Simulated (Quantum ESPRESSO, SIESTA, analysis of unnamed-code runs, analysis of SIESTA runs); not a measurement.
# V_O in Cu2O (Pn-3m): how far do the levels depend on the basis and the k-points? (SIESTA), part 2 of 2

Question: at which Fermi levels does V_O in Cu2O (Pn-3m) change its charge, and how much of the answer depends on the basis and the k-points? The model is a cell of 72 host atoms with 1 O taken out.

SIESTA 5.4.2; SIESTA numerical-orbital DFT, PBEsol, DZP basis, PseudoDojo 0.4.1 potentials converted to PSML; charged supercells in a uniform background, point-charge correction with alignment at far sites.

So far. Step 3 (Relaxing each charge state): Against the host's sites the lattice moves most at charge −1 (0.38 Å); the smallest move among the states is 0.36 Å. Step 4 (Corrections and levels): So at this level: (+2/+1) at -0.71 eV (-0.30 without the correction), (+1/0) at -0.43 eV (-0.22 without the correction) and (0/−1) at 0.79 eV (0.80 without the correction), in a gap of 0.46 eV.

In doubt: a PseudoDojo file used here is known to give poor structures and forces, which bears on pressures, cells, forces and phonons.

**5. SIESTA, PBEsol, DZP, energy shift 0.005 Ry, with orbitals at the vacancy, 2×2×2**

The k-points change from one point at (¼, ¼, ¼) to 2×2×2 shifted by half a step on the same structures. A defect state disperses through its periodic images, and a carrier in a host band fills it differently at other k-points; both move the energies of the states that hold these electrons.

The input, defect.fdf:

```
SystemName                      Cu48O23
SystemLabel                     defect
NumberOfSpecies                 3
NumberOfAtoms                   72
%block ChemicalSpeciesLabel
  1   29 Cu
  2    8 O
  3   -8 O_ghost
%endblock ChemicalSpeciesLabel
LatticeConstant                 1.0 Ang
%block LatticeVectors
     8.487276000     4.243638000     0.000000000
    -8.487276000     8.487276000     0.000000000
     0.000000000     0.000000000     8.487276000
%endblock LatticeVectors
AtomicCoordinatesFormat         Fractional
%block AtomicCoordinatesAndAtomicSpecies
     0.163051372     0.038760611     0.122800767  1
     0.503992486     0.382702687     0.131776085  1
     0.834180955     0.209486059     0.125839669  1
[... 15 atom lines left out ...]
     0.167628577     0.040446900     0.628539475  1
[... 26 atom lines left out ...]
    -0.006506131     0.871232851     0.377984526  1
[... 2 atom lines left out ...]
    -0.007034373     0.502189906     0.000221979  2
[... 5 atom lines left out ...]
     0.176983444     0.546617116     0.624810717  1
[... 2 atom lines left out ...]
     0.154035288     0.787170819     0.625918257  1
[... 1 atom line left out ...]
     0.831600308     0.955649767     0.622981272  1
[... 11 atom lines left out ...]
     0.666666667     0.666666667     0.500000000  3
%endblock AtomicCoordinatesAndAtomicSpecies
%block kgrid.MonkhorstPack
    2   0   0  0.50
    0   2   0  0.50
    0   0   2  0.50
%endblock kgrid.MonkhorstPack
XC.Functional                   GGA
XC.Authors                      PBEsol
PAO.BasisSize                   DZP
PAO.EnergyShift                 0.005 Ry
Mesh.Cutoff                     300 Ry
NetCharge                       2.0
OccupationFunction              FD
ElectronicTemperature           0.01 eV
MaxSCFIterations                150
SCF.MustConverge                true
SCF.Mixer.Method                Pulay
SCF.Mixer.Weight                0.2
SCF.Mixer.History               10
SCF.DM.Tolerance                1.0e-4
SCF.H.Tolerance                 1.0e-3 eV
WriteForces                     true
Charge.Mulliken                 end
SaveRho                         true
SaveElectrostaticPotential      true
Charge.Hirshfeld                end
Charge.Voronoi                  end
```

Started as:

```
> OMP_NUM_THREADS=1 siesta defect.fdf > defect.out
```

On the kept structures the largest force at this level is 0.07 eV/Å, so they are close to rest here too.

At charge −1 and +1 filled and empty levels, counted over both spins and all k-points, touch or overlap: the last carrier shares a level or a band, or the held moment keeps an electron of one spin above an empty level of the other.

By state, in eV; the first energy still holds the atoms taken out or put in:

| charge | moment (μB) | energy over the host, electrons at the valence top | point-charge term | potential shift at far sites | its spread | correction |
| --- | --- | --- | --- | --- | --- | --- |
| −1 | 1 | 448.200 | 0.171 | 0.184 | 0.107 | -0.013 |
| 0 | 0 | 447.428 | 0.000 | - | - | 0.000 |
| +1 | 1 | 447.625 | 0.171 | 0.041 | 0.102 | 0.212 |
| +2 | 0 | 447.883 | 0.684 | -0.031 | 0.116 | 0.623 |

Against the first level the gap goes from 0.46 to 0.46 eV, and the level that moves most, (+2/+1), from -0.71 to -0.67 eV. Both gaps come from the dense mesh of the unit cell, so this step does not test the gap. At charge −1, 31 % of the majority spin lies within 4 Å of the centre, against 33 % for an even spread, which points to a carrier spread as in a band; the levels next to it are then no levels of a bound state. At charge +1, 28 % of the majority spin lies within 4 Å of the centre, against 33 % for an even spread, which points to a carrier spread as in a band; the levels next to it are then no levels of a bound state.

**6. SIESTA, PBEsol, DZP, energy shift 0.02 Ry, with orbitals at the vacancy, k = ¼**

The orbitals' energy shift goes from 0.005 to 0.02 Ry on the same structures. A larger shift confines the orbitals more: the run is cheaper, and the tails that carry anions and vacancy electrons are cut.

defect.fdf: that of step 5 with these lines changed.

```diff
@@ -36,5 +36,5 @@
 %block kgrid.MonkhorstPack
-    2   0   0  0.50
-    0   2   0  0.50
-    0   0   2  0.50
+    1   0   0  0.25
+    0   1   0  0.25
+    0   0   1  0.25
 %endblock kgrid.MonkhorstPack
@@ -43,3 +43,3 @@
 PAO.BasisSize                   DZP
-PAO.EnergyShift                 0.005 Ry
+PAO.EnergyShift                 0.02 Ry
 Mesh.Cutoff                     300 Ry
```

On the kept structures the largest force at this level is 0.46 eV/Å, so they are not at rest here, and a relaxation would lower the states by unlike amounts.

The kept cell is not at rest at this level: the host stands at -18 GPa, against -0.2 GPa at the first level, which bears on gap and formation energies.

By state, in eV; the first energy still holds the atoms taken out or put in:

| charge | moment (μB) | energy over the host, electrons at the valence top | point-charge term | potential shift at far sites | its spread | correction |
| --- | --- | --- | --- | --- | --- | --- |
| −1 | 1 | 448.312 | 0.171 | 0.170 | 0.107 | 0.001 |
| 0 | 0 | 447.585 | 0.000 | - | - | 0.000 |
| +1 | 1 | 447.850 | 0.171 | 0.027 | 0.104 | 0.198 |
| +2 | 0 | 448.139 | 0.684 | -0.045 | 0.121 | 0.594 |

Against the first level the gap goes from 0.46 to 0.44 eV, and the level that moves most, (0/−1), from 0.79 to 0.73 eV. At charge −1, 33 % of the majority spin lies within 4 Å of the centre, against 33 % for an even spread, which points to a carrier spread as in a band; the levels next to it are then no levels of a bound state. At charge +1, 27 % of the majority spin lies within 4 Å of the centre, against 33 % for an even spread, which points to a carrier spread as in a band; the levels next to it are then no levels of a bound state.

**7. Side by side**

Gap and levels in eV, each above its own valence top:

| level of method | gap | (+2/+1) | (+1/0) | (0/−1) | runs |
| --- | --- | --- | --- | --- | --- |
| SIESTA, PBEsol, DZP, energy shift 0.005 Ry, with orbitals at the vacancy, k = ¼ | 0.46 | -0.71 | -0.43 | 0.79 | relaxations |
| SIESTA, PBEsol, DZP, energy shift 0.005 Ry, with orbitals at the vacancy, 2×2×2 | 0.46 | -0.67 | -0.41 | 0.76 | single points |
| SIESTA, PBEsol, DZP, energy shift 0.02 Ry, with orbitals at the vacancy, k = ¼ | 0.44 | -0.68 | -0.46 | 0.73 | single points |

Values below zero or above the gap of their row lie outside the gap.

Formation energies in eV with the Fermi level at the valence top and the elements as references, each run at its own level:

| level of method | +2 | +1 | 0 | −1 |
| --- | --- | --- | --- | --- |
| SIESTA, PBEsol, DZP, energy shift 0.005 Ry, with orbitals at the vacancy, k = ¼ | 2.74 | 2.03 | 1.60 | 2.39 |
| SIESTA, PBEsol, DZP, energy shift 0.005 Ry, with orbitals at the vacancy, 2×2×2 | 2.66 | 1.99 | 1.58 | 2.34 |
| SIESTA, PBEsol, DZP, energy shift 0.02 Ry, with orbitals at the vacancy, k = ¼ | 3.89 | 3.21 | 2.75 | 3.47 |

**8. What came out**

```yaml
gap_of_the_host_siesta_pbesol: 0.46 eV
```

In words: At the level trusted most (SIESTA, PBEsol, DZP, energy shift 0.005 Ry, with orbitals at the vacancy, 2×2×2) no transition falls inside the gap of 0.46 eV: charge 0 is lowest across it. (+2/+1), (+1/0) and (0/−1) reach a band edge before or after the correction; the carrier may then sit in a band, where the point-charge correction doesn't apply and the value depends on how these k-points fill the band, which is not corrected here. Only the charges −1, 0, +1 and +2 were placed; others may be stable too. Keep in mind: the images are only 8.5 Å apart; PBEsol makes the gap too small and tends to spread out bound carriers; where a gas molecule sets a chemical potential or the host's formation energy, its binding is uncorrected.

[Logs are printed without paths, hosts, clocks, repeated set-up lines and the standing remarks that a program may print on its own settings, such as how far it seeks lower states.]

[Hosts, paths, dates, database ids (printed as entryN), source tags and the programs' standing remarks are cut or masked in the printed files.]

[For some hosts the program warned that the k-mesh of the response run may be too coarse for force constants and the static dielectric constant; such warnings are not shown here.]

[Charge tables in the logs are Mulliken or Hirshfeld populations, whose sizes and signs can differ; where basis functions stand at a vacancy, SIESTA counts their charge against the missing atom's valence.]

[In relaxation paths of CP2K, step 0 can be the structure after the first move, since the trajectory file begins there, and the last row can be the final structure solved once more.]

[This study's Quantum ESPRESSO runs used version 7.5.]
